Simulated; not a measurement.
# Bands by layer and vacuum level of the (001) face of LiPd (slab Li3Pd4)

Wanted: the bands by layer, the work function or ionisation potential, and valence spectra of the (001) face of LiPd (slab Li3Pd4). Spin–orbit coupling is left out of the bands unless a step names it.

Calculated with an electronic-structure code; DFT, LDA, plane-wave PAW, default files, scalar-relativistic.

### 1. Set-up

Symmetry: P-6m2, No. 187, hexagonal system. The conventional cell has a = 2.767 Å, b = 2.767 Å, c = 4.131 Å, α = 90.00°, β = 90.00°, γ = 120.00°. Pd has 6 Li at 2.61 Å and 6 Pd at 2.77 Å nearest. Nearest to Li lie 6 Pd at 2.61 Å and 6 Li at 2.77 Å. Farther neighbours are not listed.

### 2. The crystal that the slab is cut from

The crystal itself, as given and without relaxation, is the reference for what the surface changes.

input.yaml

```yaml
crystal:
  lattice:
    - [2.7673, 0.0, 0.0]
    - [-1.38365, 2.3965520999, 0.0]
    - [0.0, 0.0, 4.1306]
  atoms:
    - { symbol: Pd, position: [0.3333333333, 0.6666666667, 0.5] }
    - { symbol: Li, position: [0.0, 0.0, 0.0] }
kpoints:
  mp_grid: { grid: [18, 18, 10] }
scf:
  occupations: { method: fermi_dirac, width: 0.05 }
  n_extra_bands: 12
hamiltonian:
  xc: lda
  pseudopotentials: { kind: paw }
output:
  forces: true
  stress: true
  efg: { contact_densities: true }
  dos:
    projected: true
    de: 0.05
    e_range: [-30, 12]
    nscf_kmesh: { grid: [24, 24, 14] }
```

Run with:

```bash
dft run input.yaml --threads 2 --pin off --max-ram 6144MiB --backend cpu --events-out ev --progress --plain --runs-dir out
```

Numbers of over 12 decimals in the logs are rounded to 6 here.

Output:

```text
scf.n_extra_bands = 12 over 11 filled bands (N_el = 21.0): the run solves 23 bands
Pd: output.efg is read without spin–orbit coupling, which moves field gradients at and beside such atoms by some per cent and up to a factor of two; PAW files take it under magnetization.noncollinear and magnetization.spin_orbit
Engine: dft, aarch64-unknown-linux-gnu
Pseudopotentials: kind: paw
Pseudopotential: Pd, paw, valence charge 18, recommended cutoff 420 eV (normal), Pd.paw
Pseudopotential: Li, paw, valence charge 3, recommended cutoff 420 eV (normal), Li.paw
Functional definition: SPW92
  exchange = slater_x
  correlation = pw_c
Crystal: 2 atoms, lattice volume = 27.394 Å³
Basis set: ecut = 420 eV, 553 PW (Γ)
Bands: 23, of which v1, the nominal top of the filled ones, is band 11 counted from 1 (10 counted from 0)
Symmetry: 12 space group operations
Space group: P-6m2 (ITA 187), of the structure as read, at distance tolerance 3.0e-5 Å
k-points: 222 of 3240 (time reversal used)
Non-local potential: Pd, projectors of the file, l = 0: 2, l = 1: 2, l = 2: 2, l = 3: 1
Non-local potential: Li, projectors of the file, l = 0: 3, l = 1: 2, l = 2: 1
PAW form: soft (Blöchl's): semilocal exchange-correlation on the pseudo side does not see the compensation charge
PAW frozen core: Pd, regenerated for the run's functional, and the local potential with it (the file was generated under x = pbe(κ = 0.804, μ = 0.219515), c = pbe(β = 0.066725))
PAW one-centre angular grid: Pd, 590 points (default); XC on 64 Gauss nodes
PAW one-centre angular grid: Li, 110 points (default); XC on 64 Gauss nodes
Initial density: superposition of atomic densities (neutral atoms: chi_scale 0, normalization atom), corrected by the library's trained network
Initial wavefunctions: pseudopotential atomic-orbital guess
Functional: x = slater, c = lda
SCF iter   1: F=—  HF=-7047.087488 eV  |F-HF|=—  |Δ(HF+E_count)|=         —  Δρ=1.07e-2  dr2=2.42e-2  ethr=1.77e-3  ⟨swp⟩=5.3  Hψ=24589  notcnv=0  defer=585
preconditioner: auto → none  [metal: Δε(μ)=0.016 eV  Ē_g=19.023 eV  σ=0.050 eV  W_gap=0.08  n_scr=2 (ndim 8)  ℏωp=23.5 eV  f_vac=0.000  D(μ)=0.92/eV (n_scr^D=2)  sad-step TF]
SCF iter   2: F=—  HF=-7047.079364 eV  |F-HF|=—  |Δ(HF+E_count)|=   8.12e-3  Δρ=5.04e-3  dr2=5.32e-3  ethr=1.15e-4  ⟨swp⟩=2.0  Hψ=8072  notcnv=0  defer=1018
SCF iter   3: F=—  HF=-7047.077458 eV  |F-HF|=—  |Δ(HF+E_count)|=   1.91e-3  Δρ=5.23e-4  dr2=6.90e-5  ethr=2.53e-5  ⟨swp⟩=2.1  Hψ=6559  notcnv=0  defer=1018
SCF iter   4: F=—  HF=-7047.077449 eV  |F-HF|=—  |Δ(HF+E_count)|=   9.08e-6  Δρ=1.07e-4  dr2=2.02e-6  ethr=3.28e-7  ⟨swp⟩=1.7  Hψ=4704  notcnv=0  defer=1018
iter 5 did not close the SCF: its close was put off for the readings that it lacked (scf_convergence_deferred on its scf_iter line)
SCF iter   5: F=-7047.077449 eV  HF=-7047.077449 eV  |F-HF|=7.00e-9  |Δ(HF+E_count)|=   4.82e-7  Δρ=1.10e-5  dr2=1.52e-8  ethr=9.62e-9  ⟨swp⟩=2.3  Hψ=5460  notcnv=0  defer=1018
SCF iter   6: F=-7047.077449 eV  HF=-7047.077449 eV  |F-HF|=5.00e-11  |Δ(HF+E_count)|=   8.21e-9  Δρ=1.22e-6  dr2=2.34e-10  ethr=7.24e-11  ⟨swp⟩=6.2  Hψ=20703  notcnv=0
SCF 1 converged in 6 iterations: F = -7047.077449 eV  dr2 = 2.34e-10
  greatest PAW one-centre occupation: 1.000 electrons in one spin orbital (limit 2), on the Li atom at site 1 (counted from 0), in its partial waves of l = 0
NSCF: frozen V_eff on 488 k-points
SCF converged after 6 iterations
Free energy (F): -7047.077449 eV
Harris-Foulkes:  -7047.077449 eV  (|F-HF|=5.00e-11)
Internal energy: -7047.070535 eV  (E = F + TS)
E sigma→0 (E₀):  -7047.073992 eV
Entropy (-TS):   -0.006914 eV (-3.457 meV/atom)
Fermi energy:    11.584602 eV
--- Per-component energies (eV) ---
  E_band       = -340.450073
  E_kinetic    = 537.686196
  E_local      = -2716.566097  (includes V_loc(G=0)·N_el)
  E_nonlocal   = 189.549574
  E_hartree    = 1109.424007
  E_xc         = -178.719216
  E_vxc        = -225.718604  (∫ρ·V_xc dr)
  E_paw        = -3641.699850  (= ΣΔE_a)
  E_vpaw       = -344.249808  (= ΣTr[D̂ρ^β])
  E_aug_tail   = 0.000220  (compensation charges beyond the density's cutoff)
  E_ewald      = -2347.426105
  E_core_change = 0.680734  (= ΣΔE_core)
  E_smearing   = -0.006914  (= −TS)
  E_closure    = 0.000000  (closes the sum)
  Σ components = -7047.077449   (vs F -7047.077449, Δ=0.00e0)
--- Forces (eV/Å), atoms counted from 1 ---
  atom   1  Pd     0.00000000    -0.00000000     0.00000000
  atom   2  Li    -0.00000000     0.00000000     0.00000000
  max |Σ_I F_I| component: 1.50e-17 eV/Å
--- Stress (GPa, compression-positive) ---
       -6.166816      -0.000000      -0.000000
       -0.000000      -6.166816      -0.000000
       -0.000000      -0.000000      -3.587606
  P = ⅓ Tr σ = -5.3071 GPa (-53.071 kbar)
--- PAW observables at the nuclei: V_zz in 10²¹ V/m², potentials from the cell's mean, atoms counted from 1 ---
  atom   1  Pd V_zz =    +9.734977   η = 0.0000   by run symmetry: allowed
            electrostatic potential = -7246.833756 V   contact ρ = 862114.854434 e/Å³
  atom   2  Li V_zz =    -0.216065   η = 0.0000   by run symmetry: allowed
            electrostatic potential = -172.858475 V   contact ρ = 91.658558 e/Å³
--- Band table (eV; the first three rows and the last of 222) ---
  k-point 0: bands = [... 7 lower, 9.0152, 9.0152, 10.5420, 10.5420, 12.8006, 19.3636, 27.8348, 27.8348, ... 8 higher]
  k-point 1: bands = [... 7 lower, 9.0166, 9.0166, 10.5368, 10.5368, 12.5031, 19.7792, 27.8457, 27.8457, ... 8 higher]
  k-point 2: bands = [... 7 lower, 9.0202, 9.0202, 10.5234, 10.5234, 11.7851, 20.8492, 27.8576, 27.8576, ... 8 higher]
  k-point 221: bands = [... 7 lower, 8.7010, 8.9267, 9.9685, 14.5433, 17.1791, 17.6844, 18.7823, 18.9331, ... 8 higher]
```

Run time: 14 s. Hardware: 2 threads of Arm Neoverse V2, shared host; peak memory 0.44 GiB; 27 s of CPU time.

In the SCF lines HF is the Harris–Foulkes energy and dr2 the Hartree energy of the density residual, in eV; the loop may stop once dr2 is under the threshold and the program's other checks hold. Hψ counts applications of the Hamiltonian.

Numbers from this step:

- free energy: -7047.0774 eV
- energy at zero smearing: -7047.0740 eV
- smearing term TS: 0.006914 eV
- Fermi energy: 11.58 eV
- symmetry operations: 12
- pressure: -5.307 GPa
- zero of energy: Fermi level
- share of occupied states in no projected shell: 0.0454 of the occupied states in the window
- DOS at the Fermi level: 0.586 states/eV/cell

The spectra weight each projected shell by its atomic cross section (Dirac–Hartree–Slater) and angular factor, for linear light with the analyser at 54.7° from the polarisation. Broadening, on top of any smearing of the DOS itself: a Gaussian of 0.3 eV and a Lorentzian of 0.1 eV plus 0.05 times the binding energy (full widths), Fermi edge at 20 K. Curves are cut 10 eV under the photon energy, above any shell that the free atom's threshold puts out of reach, or at the lower edge of the window: 7.5 eV at 21.2 eV, 7.5 eV at 150 eV, 7.5 eV at 1486.7 eV and 7.5 eV at 9251.7 eV. Dipole terms alone, which is rough above 3 keV; no background, satellites or final-state effects.

How the area divides among the shells (%):

```
shell  21.2 eV  150 eV  1486.7 eV  9251.7 eV
Pd 4d     98.3    98.1       99.8       98.8
Li 2s      1.6     1.7        0.1        0.1
```

Cross sections used, in Mb an electron:

```
shell  21.2 eV  150 eV  1486.7 eV  9251.7 eV
Pd 4d      2.7   0.037     0.0016     3.6e-6
Li 2s     0.47  0.0070     1.1e-5     2.9e-8
```

At this lattice the functional leaves a pressure of -5.3 GPa, which narrows the bands against the functional's own equilibrium. At the Fermi level the DOS is 0.59 states/eV a cell, and on the broadened curves Pd 4d holds 59 % of the total there.

### 3. Relaxation

System of this step: Li3Pd4. The cell holds 7 atoms: 4 Pd and 3 Li. Cell: a = 2.767 Å, b = 2.767 Å, c = 25.392 Å, α = 90.0°, β = 90.0°, γ = 120.0°. It derives from LiPd. How the cell was made: not stoichiometric; both faces alike. Regions: L1, 1 atom (1 Pd); L2, 1 atom (1 Li); L3, 1 atom (1 Pd); mid, 1 atom (1 Li); rest, 3 atoms (2 Pd and 1 Li). Vacuum lies along c.

Levels and vacuum steps follow bond lengths, so the atoms are relaxed first. 3 atoms are held to stand for the bulk.

input.yaml

```yaml
crystal:
  lattice:
    - [2.7673, 0.0, 0.0]
    - [-1.38365, 2.3965520999, 0.0]
    - [0.0, 0.0, 25.3918]
  atoms:
    - { symbol: Pd, position: [0.0, 0.0, 0.744011846] }
    - { symbol: Li, position: [0.333333333, 0.666666667, 0.662674564] }
    - { symbol: Pd, position: [0.0, 0.0, 0.581337282] }
    - { symbol: Li, position: [0.333333333, 0.666666667, 0.5] }
    - { symbol: Pd, position: [0.0, 0.0, 0.418662718] }
    - { symbol: Li, position: [0.333333333, 0.666666667, 0.337325436] }
    - { symbol: Pd, position: [0.0, 0.0, 0.255988154] }
kpoints:
  mp_grid: { grid: [12, 12, 1] }
scf:
  occupations: { method: fermi_dirac, width: 0.05 }
  n_extra_bands: 8
hamiltonian:
  xc: lda
  pseudopotentials: { kind: paw }
output:
  forces: true
  write_potential: true
  volumetric_format: []
relax:
  f_tol: 0.03
  max_steps: 45
  constraints: [{ sites: [2, 3, 4] }]
```

Output:

```text
[...]
Crystal: 7 atoms, lattice volume = 168.398 Å³
Basis set: ecut = 420 eV, 3313 PW (Γ)
Bands: 49, of which v1, the nominal top of the filled ones, is band 41 counted from 1 (40 counted from 0)
Symmetry: 12 space group operations
[...]
k-points: 19 of 144 (time reversal used)
[...]
SCF iter   1: F=—  HF=-27984.742102 eV  |F-HF|=—  |Δ(HF+E_count)|=         —  Δρ=1.46e-2  dr2=3.08e0  ethr=1.77e-3  ⟨swp⟩=9.5  Hψ=4103  notcnv=0  defer=6
[...]
SCF iter   7: F=-27984.603815 eV  HF=-27984.603827 eV  |F-HF|=1.29e-5  |Δ(HF+E_count)|=   4.14e-6  Δρ=6.84e-5  dr2=1.65e-5  ethr=2.78e-8  ⟨swp⟩=10.7  Hψ=8153  notcnv=0
SCF 1 converged in 7 iterations: F = -27984.603815 eV  dr2 = 1.65e-5
  Residual-converged pass: ⟨swp⟩=1.0  Hψ=1007  notcnv=0  max |occ|·‖R‖ = 7.1e-9 eV (tolerance 1.0e-8 eV)  dr2=1.65e-5  dr2_onsite=5.49e-7  max |Δocc| = 3.1e-11
[...]
relax step   1: F+E_penalty+E_count = -27984.60381451 eV  Δ(F+E_penalty+E_count) = +0.000e0 eV  max|allowed force component| = 3.877e-1 eV/Å  Δτ_max = 0.0000 Å  (7 SCF iters, dr2 threshold 2.25e-5 eV, accepted)
[...]
iter 1 solved again at ethr=3.78e-4 eV; its pass at ethr=3.10e-3 eV (dr2=3.06e-1 eV) is discarded
[...]
SCF iter   6: F=-27984.654280 eV  HF=-27984.654279 eV  |F-HF|=1.03e-6  |Δ(HF+E_count)|=   3.18e-5  Δρ=5.90e-5  dr2=5.04e-6  ethr=1.16e-8  ⟨swp⟩=10.9  Hψ=8229  notcnv=0
SCF 2 converged in 6 iterations: F = -27984.654280 eV  dr2 = 5.04e-6
[...]
relax step   2: F+E_penalty+E_count = -27984.65428034 eV  Δ(F+E_penalty+E_count) = -5.047e-2 eV  max|allowed force component| = 5.761e-2 eV/Å  Δτ_max = 0.1351 Å  (6 SCF iters, dr2 threshold 9.40e-6 eV, accepted)
SCF iter   1: F=—  HF=-27984.659425 eV  |F-HF|=—  |Δ(HF+E_count)|=         —  Δρ=2.96e-3  dr2=2.00e-2  ethr=1.70e-4  ⟨swp⟩=4.1  Hψ=1908  notcnv=0  defer=36
[...]
SCF iter   7: F=-27984.655465 eV  HF=-27984.655465 eV  |F-HF|=3.01e-8  |Δ(HF+E_count)|=   4.25e-7  Δρ=3.84e-6  dr2=4.79e-8  ethr=1.23e-10  ⟨swp⟩=8.7  Hψ=6985  notcnv=0
SCF 3 converged in 7 iterations: F = -27984.655465 eV  dr2 = 4.79e-8
relax step   3: F+E_penalty+E_count = -27984.65546510 eV  Δ(F+E_penalty+E_count) = -1.185e-3 eV  max|allowed force component| = 4.052e-3 eV/Å  Δτ_max = 0.0254 Å  (7 SCF iters, accepted)
NSCF: frozen V_eff on 19 k-points
the band table was solved once a step of the walk had ended and its energy, with any forces and stress, was formed, with the checks that follow a solve (4806 applications of the Hamiltonian). They found nothing against the state; the energy, forces and stress were not computed again (output.eigenvalues in the input reference)
WARN: The input density's exchange-correlation potential varies sharply where the density is thin. Do not read a vacuum level from v_tot or v_xc, or from such a field of the output density. On a cell that repeats whose density bears no net charge and no dipole along the vacuum's axis use v_es (v_loc + v_h of the components); under efield.dipole_correction with no amplitude use v_es + v_field, which holds any external [...]
SCF converged after 7 iterations
Free energy (F): -27984.655465 eV
[...]
Internal energy: -27984.625533 eV  (E = F + TS)
E sigma→0 (E₀):  -27984.640499 eV
Entropy (-TS):   -0.029932 eV (-4.276 meV/atom)
Fermi energy:    4.732261 eV
[...]
--- Forces (eV/Å), atoms counted from 1 ---
  atom   1  Pd    -0.00000000    -0.00000000     0.00405248
  atom   2  Li    -0.00000000    -0.00000000    -0.00400228
  atom   3  Pd     0.00000000    -0.00000000    -0.14436841
  atom   4  Li     0.00000000     0.00000000     0.00000000
  atom   5  Pd     0.00000000    -0.00000000     0.14436841
  atom   6  Li     0.00000000     0.00000000     0.00400228
  atom   7  Pd     0.00000000    -0.00000000    -0.00405248
  max |Σ_I F_I| component: 6.94e-17 eV/Å
--- Band table (eV; the first three rows and the last of 19) ---
  k-point 0: bands = [... 37 lower, 3.7238, 3.7238, 3.9190, 4.4226, 4.4226, 4.4226, 4.4226, 5.0301, ... 4 higher]
  k-point 1: bands = [... 37 lower, 3.6599, 3.6890, 4.0488, 4.0577, 4.3883, 4.3883, 4.5222, 5.5455, ... 4 higher]
  k-point 2: bands = [... 37 lower, 3.4758, 3.4780, 3.5595, 3.5949, 4.2959, 4.2959, 5.2214, 6.4189, ... 4 higher]
  k-point 18: bands = [... 37 lower, 3.6799, 3.7411, 8.1289, 8.4280, 8.7061, 8.7695, 9.3270, 10.1026, ... 4 higher]
--- Relaxed structure (3 steps of the walk, 3 accepted, 0 SCFs on fresh bases) ---
  F+E_penalty+E_count = -27984.65546510 eV   max|allowed force component| = 4.052e-3 eV/Å
  atoms:
    - { symbol: Pd, position: [1.0573552631479687e-17, 5.286776276965752e-18, 0.739693] }
    - { symbol: Li, position: [0.333333, 0.666667, 0.663588] }
    - { symbol: Pd, position: [1.0573552631479686e-17, 5.2867762769657524e-18, 0.581337282] }
    - { symbol: Li, position: [0.333333, 0.666667, 0.5] }
    - { symbol: Pd, position: [1.0573552631479686e-17, 5.2867762769657524e-18, 0.418663] }
    - { symbol: Li, position: [0.333333, 0.666667, 0.336412] }
    - { symbol: Pd, position: [1.0573552631479687e-17, 5.286776276965752e-18, 0.260307] }
```

Elapsed: 20 s, on 2 threads; peak memory 0.43 GiB; 40 s of CPU time.

The steps of the relaxation:

```
step  energy less that of the first step (eV)  largest force component (eV/Å)
   1                                   0.0000                          0.3877
   2                                  -0.0505                          0.0576
   3                                  -0.0517                          0.0041
```

Forces are held to the 12 operations that the run works with; a distortion that breaks them can't arise in this run.

The atoms that moved most (Å):

```
atom     dx     dy      dz  length
 Pd7  0.000  0.000   0.110   0.110
 Pd1  0.000  0.000  -0.110   0.110
 Li2  0.000  0.000   0.023   0.023
 Li6  0.000  0.000  -0.023   0.023
```

This step gave:

```
free energy               : -27984.6555 eV
energy at zero smearing   : -27984.6405 eV
smearing term TS          : 0.02993 eV
Fermi energy              : 4.732 eV
work function, upper face : 5.799 eV
work function, lower face : 5.799 eV
```

The relaxation ends 7.4 meV an atom lower, with a largest force component of 0.0041 eV/Å on the free atoms.

### 4. Bands by layer

This is the main run. States are solved along the surface zone's path and weighed by where they lie along the normal, since photoemission sees the top layers.

input.yaml

```yaml
crystal:
  lattice:
    - [2.7673, 0.0, 0.0]
    - [-1.38365, 2.3965520999, 0.0]
    - [0.0, 0.0, 25.3918]
  atoms:
    - { symbol: Pd, position: [0.0, 0.0, 0.7396931623] }
    - { symbol: Li, position: [0.3333333333, 0.6666666667, 0.6635876048] }
    - { symbol: Pd, position: [0.0, 0.0, 0.581337282] }
    - { symbol: Li, position: [0.3333333333, 0.6666666667, 0.5] }
    - { symbol: Pd, position: [0.0, 0.0, 0.418662718] }
    - { symbol: Li, position: [0.3333333333, 0.6666666667, 0.3364123952] }
    - { symbol: Pd, position: [0.0, 0.0, 0.2603068377] }
kpoints:
  mp_grid: { grid: [18, 18, 1] }
scf:
  occupations: { method: fermi_dirac, width: 0.05 }
  n_extra_bands: 8
hamiltonian:
  xc: lda
  pseudopotentials: { kind: paw }
output:
  forces: true
  write_potential: true
  volumetric_format: []
  efg: { contact_densities: true }
  dos:
    projected: true
    de: 0.05
    e_range: [-30, 12]
    method: { smearing: { sigma: 0.15, scheme: gaussian } }
  eigenstates:
    kpoints:
      - [0.33333333, 0.33333333, 0.0]
      - [0.31666667, 0.31666667, 0.0]
      - [0.3, 0.3, 0.0]
      - [0.28333333, 0.28333333, 0.0]
      - [0.26666667, 0.26666667, 0.0]
      - [0.25, 0.25, 0.0]
      # [... 40 more points ...]
      - [0.36666667, 0.26666667, 0.0]
      - [0.35, 0.3, 0.0]
    e_range: [-8.0, 4.0]
    unfold:
      supercell_matrix: [[1, 0, 0], [0, 1, 0], [0, 0, 1]]
      layers:
        axis: 3
        edges: [0.102776, 0.377537, 0.382769, 0.617231, 0.622462, 0.897224]
```

Output:

```text
[...]
Crystal: 7 atoms, lattice volume = 168.398 Å³
Basis set: ecut = 420 eV, 3313 PW (Γ)
Bands: 49, of which v1, the nominal top of the filled ones, is band 41 counted from 1 (40 counted from 0)
Symmetry: 12 space group operations
[...]
k-points: 37 of 324 (time reversal used)
[...]
SCF iter   1: F=—  HF=-27984.740138 eV  |F-HF|=—  |Δ(HF+E_count)|=         —  Δρ=1.23e-2  dr2=1.35e0  ethr=1.77e-3  ⟨swp⟩=10.1  Hψ=8170  notcnv=0  defer=14
[...]
SCF iter   9: F=-27984.655949 eV  HF=-27984.655949 eV  |F-HF|=8.10e-8  |Δ(HF+E_count)|=   1.04e-6  Δρ=4.20e-6  dr2=9.17e-8  ethr=1.23e-10  ⟨swp⟩=18.9  Hψ=14199  notcnv=0
SCF 1 converged in 9 iterations: F = -27984.655949 eV  dr2 = 9.17e-8
[...]
SCF converged after 9 iterations
Free energy (F): -27984.655949 eV
[...]
Internal energy: -27984.630419 eV  (E = F + TS)
E sigma→0 (E₀):  -27984.643184 eV
Entropy (-TS):   -0.025531 eV (-3.647 meV/atom)
Fermi energy:    4.758987 eV
[...]
--- Forces (eV/Å), atoms counted from 1 ---
  atom   1  Pd    -0.00000000    -0.00000000     0.02908017
  atom   2  Li    -0.00000000     0.00000000    -0.05756445
  atom   3  Pd     0.00000000    -0.00000000    -0.12385585
  atom   4  Li     0.00000000     0.00000000     0.00000000
  atom   5  Pd     0.00000000    -0.00000000     0.12385585
  atom   6  Li    -0.00000000    -0.00000000     0.05756445
  atom   7  Pd    -0.00000000    -0.00000000    -0.02908017
  max |Σ_I F_I| component: 4.74e-17 eV/Å
[...]
atom   1  Pd V_zz =    -3.539202   η = 0.0000   by run symmetry: allowed
            electrostatic potential = -7240.261999 V   contact ρ = 862108.959996 e/Å³
  atom   2  Li V_zz =    -0.166816   η = 0.0000   by run symmetry: allowed
            electrostatic potential = -166.373815 V   contact ρ = 91.642404 e/Å³
  atom   3  Pd V_zz =    +7.047338   η = 0.0000   by run symmetry: allowed
            electrostatic potential = -7239.805158 V   contact ρ = 862114.537808 e/Å³
  atom   4  Li V_zz =    -0.210055   η = 0.0000   by run symmetry: allowed
            electrostatic potential = -165.860504 V   contact ρ = 91.637278 e/Å³
  atom   5  Pd V_zz =    +7.047338   η = 0.0000   by run symmetry: allowed
            electrostatic potential = -7239.805158 V   contact ρ = 862114.537808 e/Å³
  atom   6  Li V_zz =    -0.166816   η = 0.0000   by run symmetry: allowed
            electrostatic potential = -166.373815 V   contact ρ = 91.642404 e/Å³
  atom   7  Pd V_zz =    -3.539202   η = 0.0000   by run symmetry: allowed
            electrostatic potential = -7240.261999 V   contact ρ = 862108.959996 e/Å³
--- Band table (eV; the first three rows and the last of 37) ---
  k-point 0: bands = [... 37 lower, 3.8003, 3.8003, 3.9535, 4.3870, 4.3870, 4.3870, 4.3870, 5.0685, ... 4 higher]
  k-point 1: bands = [... 37 lower, 3.7568, 3.7845, 4.1735, 4.2017, 4.3603, 4.3715, 4.3716, 5.3349, ... 4 higher]
  k-point 2: bands = [... 37 lower, 3.7087, 3.7395, 3.8209, 3.8228, 4.3273, 4.3273, 4.8013, 5.8594, ... 4 higher]
  k-point 36: bands = [... 37 lower, 3.6561, 3.7262, 8.1929, 8.4912, 8.7238, 8.8032, 9.3468, 10.1248, ... 4 higher]
```

The job ended after 34 s (2 threads; peak memory 0.61 GiB).

Numbers from this step:

```yaml
free_energy: -27984.6559 eV
energy_at_zero_smearing: -27984.6432 eV
smearing_term_ts: 0.02553 eV
fermi_energy: 4.759 eV
share_of_occupied_states_in_no_projected_shell: 0.0482 of the occupied states in the window
dos_at_the_fermi_level: 3.092 states/eV/cell
work_function_upper_face: 5.736 eV
work_function_lower_face: 5.736 eV
```

(Continued in part 2 of 3.)

[Logs are printed without paths, hosts, clocks, repeated set-up lines and the standing remarks that a program may print on its own settings, such as how far it seeks lower states.]

[Hosts, paths, dates, database ids (printed as entryN), source tags and the programs' standing remarks are cut or masked in the printed files.]

[Maps of the electrostatic potential energy from the program leave out the sawtooth potential of an applied field or a dipole correction, so their vacuum need not be flat; work functions include it.]
